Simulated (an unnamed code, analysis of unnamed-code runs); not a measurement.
# Te_P under the (001) surface of SrCd2P2: energy against depth, part 2 of 3

How does the energy of Te_P change with depth under the (001) face of SrCd2P2? Model: a cell of 40 host atoms with 1 P taken out and 1 Te put in, a symmetric slab with vacuum.

unnamed code; plane-wave PAW DFT, PBEsol; a slab with vacuum, neutral defects.

So far. Step 2 (The clean slab): On a dense mesh the slab's energy differs by 17 meV an atom, so the supercells take one more k-point along each vector. Step 3 (Does the supercell reconstruct?): Atoms end at most 0.03 Å from the small cell's positions, so the small cell's structure is at least a local minimum.

## 4. The defect, layer by layer

Level of this step: plane-wave PAW DFT, PBEsol, periodic cell with vacuum; relaxation of a neutral defect in a slab (unnamed code).

Each layer's defect is relaxed from random displacements. Layer 1 is shown in full.

Input file layer1_M1.relax/input.yaml:

```yaml
crystal:
  lattice:
    - [8.719044, 0.0, 0.0]
    - [4.359522, 7.550914, 0.0]
    - [0.0, 0.0, 26.0]
  atoms:
    - { symbol: Sr, position: [-5.781e-05, -0.00036623, 0.3631113] }
    - { symbol: Sr, position: [0.00041193, -0.00071275, 0.63693064] }
    - { symbol: Cd, position: [0.16642845, 0.16665511, 0.27090114] }
    - { symbol: Cd, position: [0.33319545, 0.33302862, 0.46261485] }
    - { symbol: Cd, position: [0.16688869, 0.16598115, 0.53745813] }
    - { symbol: Cd, position: [0.33355532, 0.33290631, 0.72900983] }
    - { symbol: P, position: [0.33320252, 0.33297343, 0.29014434] }
    - { symbol: P, position: [0.16672698, 0.16603694, 0.43233293] }
    - { symbol: P, position: [0.33328103, 0.33293113, 0.56786441] }
    - { symbol: P, position: [0.16680816, 0.16634352, 0.70988549] }
    - { symbol: Sr, position: [-9.517e-05, 0.49935463, 0.36320644] }
    - { symbol: Sr, position: [0.00016414, 0.49969318, 0.6369089] }
    - { symbol: Cd, position: [0.16680448, 0.66632747, 0.27099607] }
    - { symbol: Cd, position: [0.33344246, 0.83259423, 0.46243207] }
    - { symbol: Cd, position: [0.16681021, 0.66645581, 0.5373963] }
    - { symbol: Cd, position: [0.33366959, 0.83314004, 0.72913971] }
    - { symbol: P, position: [0.33317811, 0.83321422, 0.29030524] }
    - { symbol: P, position: [0.16651624, 0.66615956, 0.43219514] }
    - { symbol: P, position: [0.33356177, 0.83275807, 0.56781675] }
    - { symbol: P, position: [0.16695591, 0.66630435, 0.709928] }
    - { symbol: Sr, position: [0.49985355, -0.00038008, 0.36319026] }
    - { symbol: Sr, position: [0.50014794, -0.00062781, 0.63691525] }
    - { symbol: Cd, position: [0.66661337, 0.16595886, 0.27110852] }
    - { symbol: Cd, position: [0.83320771, 0.33246124, 0.46262165] }
    - { symbol: Cd, position: [0.66654068, 0.1661408, 0.53756243] }
    - { symbol: Cd, position: [0.83338937, 0.33299682, 0.72899137] }
    - { symbol: P, position: [0.8331891, 0.3329234, 0.29033629] }
    - { symbol: P, position: [0.66636894, 0.16623005, 0.43218656] }
    - { symbol: P, position: [0.83348962, 0.33271128, 0.56783264] }
    - { symbol: Te, position: [0.66689718, 0.16615237, 0.70975065] }
    - { symbol: Sr, position: [0.50001784, 0.49943641, 0.363112] }
    - { symbol: Sr, position: [0.50009012, 0.49959049, 0.63697817] }
    - { symbol: Cd, position: [0.66649224, 0.66631035, 0.2711003] }
    - { symbol: Cd, position: [0.83304639, 0.83306115, 0.46257162] }
    - { symbol: Cd, position: [0.6667881, 0.66601448, 0.5374759] }
    - { symbol: Cd, position: [0.83384333, 0.83289028, 0.72916789] }
    - { symbol: P, position: [0.83337208, 0.83275319, 0.29011649] }
    - { symbol: P, position: [0.66655627, 0.66609623, 0.43227039] }
    - { symbol: P, position: [0.83347986, 0.83274303, 0.5677758] }
    - { symbol: P, position: [0.66692777, 0.6663651, 0.7098587] }
basis:
  ecutwfc: 420
  xc_grid: 2
hamiltonian:
  xc: pbesol
kpoints:
  mp_grid: { grid: [3, 3, 1] }
magnetization:
  spin_polarized: true
  initial_magnetization: 1
  spin_locking: { lock_magnetization: hard }
scf:
  occupations: { method: fermi_dirac, width: 0.01 }
  max_iter: 80
output:
  forces: true
relax:
  f_tol: 0.03
  max_steps: 90
  random_displacement: { amplitude: 0.05, seed: 8182 }
```

Command:

```console
$ dft run input.yaml --threads 8 --pin off --max-ram 18841MiB --backend cpu --events-out ev --progress --plain --runs-dir out
```

Numbers of over 12 decimals in the logs are rounded to 6 here.

The log of the run:

```text
[...]
Crystal: 40 atoms, lattice volume = 1711.756 Å³
Basis set: ecut = 420 eV, 33549 PW (Γ), exchange–correlation on 120×120×360 points (8 copies of the dense FFT grid, shifted against one another)
Bands: 296, of which v1, the nominal top of the filled ones, is band 246 counted from 1 (245 counted from 0)
Symmetry: 1 space group operations
k-points: 5 of 9 (time reversal used)
[...]
Starting moments: Σ|m| = 1 μB on 40 of 40 sites
[...]
SCF iter   1: F=—  HF=-176918.830389 eV  |F-HF|=—  |Δ(HF+E_count)|=         —  Δρ=1.65e-2 (↑1.65e-2 ↓1.60e-2)  dr2=5.87e1  dr2_m=7.87e-3  M=1.000 μB ∫|m|=1.000 μB  β_m=0.30  ethr=3.10e-3  ⟨swp⟩=11.1  Hψ=16148  notcnv=0  defer=237
[...]
spin=Collinear: Resta preconditioning applied to the charge; magnetization (m = ρ↑ − ρ↓) channel mixes plain (no charge-response kernel on spin).
SCF iter   2: F=—  HF=-176907.430225 eV  |F-HF|=—  |Δ(HF+E_count)|=    1.14e1  Δρ=8.70e-3 (↑8.70e-3 ↓8.59e-3)  dr2=1.51e1  dr2_m=6.79e-3  M=1.000 μB ∫|m|=1.001 μB  β_m=0.44  ethr=3.10e-3  ⟨swp⟩=3.0  Hψ=5487  notcnv=0  defer=423
[...]
SCF iter  10: F=-176903.488726 eV  HF=-176903.488726 eV  |F-HF|=1.70e-7  |Δ(HF+E_count)|=   2.61e-6  Δρ=5.48e-6 (↑4.96e-6 ↓5.48e-6)  dr2=2.64e-6  dr2_m=1.03e-7  M=1.000 μB ∫|m|=1.021 μB  ethr=3.94e-9  ⟨swp⟩=4.0  Hψ=7191  notcnv=0
SCF 1 converged in 10 iterations: F = -176903.488726 eV  dr2 = 2.64e-6
[...]
relax step   1: F+E_penalty+E_count = -176903.48872594 eV  Δ(F+E_penalty+E_count) = +0.000e0 eV  max|allowed force component| = 2.010e0 eV/Å  Δτ_max = 0.0000 Å  (10 SCF iters, dr2 threshold 2.25e-5 eV, accepted)
[...]
relax step   2: F+E_penalty+E_count = -176904.54020077 eV  Δ(F+E_penalty+E_count) = -1.051e0 eV  max|allowed force component| = 4.141e-1 eV/Å  Δτ_max = 0.1949 Å  (9 SCF iters, dr2 threshold 1.00e-4 eV, accepted)
[...]
relax step   4: F+E_penalty+E_count = -176904.71256493 eV  Δ(F+E_penalty+E_count) = +1.553e-2 eV  max|allowed force component| = 2.433e-1 eV/Å  Δτ_max = 0.1636 Å  (11 SCF iters, dr2 threshold 1.08e-6 eV, rejected (line search))
[...]
relax step   6: F+E_penalty+E_count = -176904.75236292 eV  Δ(F+E_penalty+E_count) = -2.044e-3 eV  max|allowed force component| = 2.900e-2 eV/Å  Δτ_max = 0.0874 Å  (11 SCF iters, accepted)
SCF converged after 11 iterations
Stability checked in part: among states of this total moment the steps that led to this state did not find it unstable. No probe was made; neither looks for a lower state of another moment (fixed_total_moment; see scf.lower_state_search)
Magnetization: 1.0000 μB (246.0000 up, 245.0000 down)
Absolute magnetization: 1.0212 μB (∫|ρ↑−ρ↓|, with the PAW one-centre terms)
[...]
Per-site moments (μB) at R_I (Å): [(0.00228373, 1.277198), (0.021477, 1.252437), (0.00334659, 1.058241), [... 37 left out ...]
Free energy (F): -176904.752363 eV
[...]
Internal energy: -176904.747712 eV  (E = F + TS)
E sigma→0 (E₀):  -176904.750038 eV
Entropy (-TS):   -0.004651 eV (-0.116 meV/atom)
Fermi energy:    4.420101 (↑ 4.714003, ↓ 3.785520) eV
[...]
--- Forces (eV/Å), atoms counted from 1 ---
  atom   1  Sr    -0.00102703     0.00008551     0.00020793
  atom   2  Sr    -0.00075319     0.00267264     0.00053555
  atom   3  Cd     0.00003230    -0.00086758    -0.00159448
  atom   4  Cd     0.00349990    -0.00195649    -0.00349074
  atom   5  Cd     0.00019149    -0.00040378     0.00088459
  atom   6  Cd    -0.01130886     0.00414210     0.00567553
  atom   7  P     -0.00011598     0.00120520    -0.00000129
  atom   8  P      0.00070040    -0.00280802     0.00238353
  atom   9  P      0.00595197    -0.00330672     0.01043883
  atom  10  P     -0.00017915     0.00303906    -0.01167807
  atom  11  Sr    -0.00004467     0.00092410    -0.00125270
  atom  12  Sr     0.00056973    -0.00000349     0.01678772
  atom  13  Cd    -0.00001172     0.00027882    -0.00063805
  atom  14  Cd     0.00007074     0.00020501    -0.00079691
[...]
atom  36  Cd     0.00050079    -0.00884452     0.00692366
  atom  37  P      0.00091299    -0.00202727    -0.00107163
  atom  38  P     -0.00177162     0.00178826     0.00267252
  atom  39  P      0.00049229     0.00757588     0.01099201
  atom  40  P      0.00265536    -0.00371332    -0.01243985
  max |Σ_I F_I| component: 1.10e-4 eV/Å
--- Relaxed structure (6 steps of the walk, 5 accepted, 0 SCFs on fresh bases) ---
  F+E_penalty+E_count = -176904.75236292 eV   max|allowed force component| = 2.900e-2 eV/Å
  atoms:
    - { symbol: Sr, position: [-0.000953, 0.000728, 0.362868] }
    - { symbol: Sr, position: [0.003847, -0.001720, 0.634540] }
    - { symbol: Cd, position: [0.165756, 0.167371, 0.271036] }
    - { symbol: Cd, position: [0.333099, 0.333677, 0.461864] }
    - { symbol: Cd, position: [0.165968, 0.167118, 0.536786] }
    - { symbol: Cd, position: [0.294486, 0.353156, 0.730709] }
    - { symbol: P, position: [0.332393, 0.334007, 0.290217] }
    - { symbol: P, position: [0.165690, 0.167468, 0.432681] }
    - { symbol: P, position: [0.334188, 0.333174, 0.567623] }
    - { symbol: P, position: [0.169312, 0.160703, 0.709272] }
    - { symbol: Sr, position: [-0.000874, 0.500625, 0.362931] }
    - { symbol: Sr, position: [-0.000748, 0.500637, 0.631573] }
    - { symbol: Cd, position: [0.165743, 0.667308, 0.271043] }
    - { symbol: Cd, position: [0.332502, 0.833977, 0.461555] }
    - { symbol: Cd, position: [0.165985, 0.667403, 0.536758] }
    - { symbol: Cd, position: [0.332638, 0.834135, 0.730520] }
    - { symbol: P, position: [0.332447, 0.833989, 0.290181] }
    - { symbol: P, position: [0.165725, 0.667282, 0.432657] }
    - { symbol: P, position: [0.332608, 0.833940, 0.567303] }
    - { symbol: P, position: [0.169420, 0.670733, 0.709302] }
    - { symbol: Sr, position: [0.499104, 0.000703, 0.362874] }
    - { symbol: Sr, position: [0.496997, -0.001632, 0.634534] }
    - { symbol: Cd, position: [0.665781, 0.167319, 0.271163] }
    - { symbol: Cd, position: [0.832089, 0.333600, 0.461872] }
    - { symbol: Cd, position: [0.665820, 0.167348, 0.536920] }
    - { symbol: Cd, position: [0.851708, 0.353102, 0.730712] }
    - { symbol: P, position: [0.832472, 0.334035, 0.290196] }
    - { symbol: P, position: [0.665728, 0.167386, 0.432228] }
    - { symbol: P, position: [0.831738, 0.333137, 0.567625] }
    - { symbol: Te, position: [0.666031, 0.167227, 0.728917] }
    - { symbol: Sr, position: [0.499148, 0.500610, 0.362879] }
    - { symbol: Sr, position: [0.497014, 0.505249, 0.634535] }
    - { symbol: Cd, position: [0.665791, 0.667330, 0.271034] }
    - { symbol: Cd, position: [0.832103, 0.834767, 0.461838] }
    - { symbol: Cd, position: [0.665798, 0.667341, 0.536762] }
    - { symbol: Cd, position: [0.851868, 0.795595, 0.730706] }
    - { symbol: P, position: [0.832439, 0.833963, 0.290244] }
    - { symbol: P, position: [0.665958, 0.667236, 0.432668] }
    - { symbol: P, position: [0.831756, 0.835606, 0.567602] }
    - { symbol: P, position: [0.659206, 0.670727, 0.709292] }
```

The job ended after 12 min (8 threads of Arm Neoverse V2, shared host; peak memory 14 GiB).

Relaxation path:

```
step  energy less that of the first step (eV)  largest force component (eV/Å)
   1                                   0.0000                          2.0095
   2                                  -1.0515                          0.4141
   3                                  -1.2394                          0.1313
   4                                  -1.2238                          0.2433
   5                                  -1.2616                          0.0571
   6                                  -1.2636                          0.0290
```

Relaxation step 4 was tried and not accepted.

The atoms that moved most (Å, from the sites as typed, ahead of the random displacement, the mean shift of all atoms taken out):

```
atom      dx      dy      dz  length
Te30   0.000   0.000   0.495   0.495
Cd36  -0.003  -0.290   0.037   0.292
 Cd6  -0.250   0.144   0.041   0.292
Cd26   0.250   0.143   0.042   0.291
Sr12  -0.001  -0.001  -0.142   0.142
Sr32   0.000   0.034  -0.066   0.075
Sr22  -0.029  -0.016  -0.065   0.073
 Sr2   0.028  -0.016  -0.065   0.073
```

The relaxed structure:

```xyz
40
Lattice="8.7190 0.0000 0.0000 4.3595 7.5509 0.0000 0.0000 0.0000 26.0000" Properties=species:S:1:pos:R:3
Sr   -0.0051    0.0055    9.4346
Sr    0.0260   -0.0130   16.4980
Cd    2.1749    1.2638    7.0469
Cd    4.3590    2.5196   12.0085
Cd    2.1756    1.2619   13.9564
Cd    4.1072    2.6667   18.9984
P     4.3543    2.5221    7.5456
P     2.1747    1.2645   11.2497
P     4.3663    2.5158   14.7582
P     2.1768    1.2135   18.4411
Sr    2.1749    3.7802    9.4362
Sr    2.1760    3.7803   16.4209
Cd    4.3543    5.0388    7.0471
Cd    6.5348    6.2973   12.0004
Cd    4.3568    5.0395   13.9557
Cd    6.5367    6.2985   18.9935
P     6.5344    6.2974    7.5447
P     4.3540    5.0386   11.2491
P     6.5356    6.2970   14.7499
P     4.4013    5.0646   18.4419
Sr    4.3548    0.0053    9.4347
Sr    4.3262   -0.0123   16.4979
Cd    6.5344    1.2634    7.0502
Cd    8.7094    2.5190   12.0087
Cd    6.5349    1.2636   13.9599
Cd    8.9654    2.6662   18.9985
P     8.7146    2.5223    7.5451
P     6.5342    1.2639   11.2379
P     8.7043    2.5155   14.7582
Te    6.5362    1.2627   18.9518
Sr    6.5345    3.7801    9.4349
Sr    6.5361    3.8151   16.4979
Cd    8.7143    5.0390    7.0469
Cd   10.8943    6.3033   12.0078
Cd    8.7144    5.0390   13.9558
Cd   10.8959    6.0075   18.9984
P    10.8938    6.2972    7.5463
P     8.7153    5.0382   11.2494
P    10.8950    6.3096   14.7577
P     8.6717    5.0646   18.4416
```

Neighbours of Te30 at the end:

```
atom  distance (Å)
 Cd6         2.806
Cd26         2.806
Cd36         2.807
 Sr2         3.539
Sr22         3.540
Sr32         3.541
 P40         4.389
 P20         4.389
 P10         4.389
```

All relaxations:

```csv
layer,depth (Å),moment (μB),outcome,structures computed,largest displacement from the input (Å),time
1,0.50,1,converged,6,0.50,12 min
2,4.19,1,converged,5,0.28,9 min
```

The relaxation ends 32 meV an atom lower than the displaced start, with a largest force component of 0.029 eV/Å.

(Part 2 of 3 ends here.)

[Logs are printed without paths, hosts, clocks, repeated set-up lines and the standing remarks that a program may print on its own settings, such as how far it seeks lower states.]

[Hosts, paths, dates, database ids (printed as entryN), source tags and the programs' standing remarks are cut or masked in the printed files.]

[Maps of the electrostatic potential energy from the unnamed code leave out the sawtooth potential of an applied field or a dipole correction, so their vacuum need not be flat.]
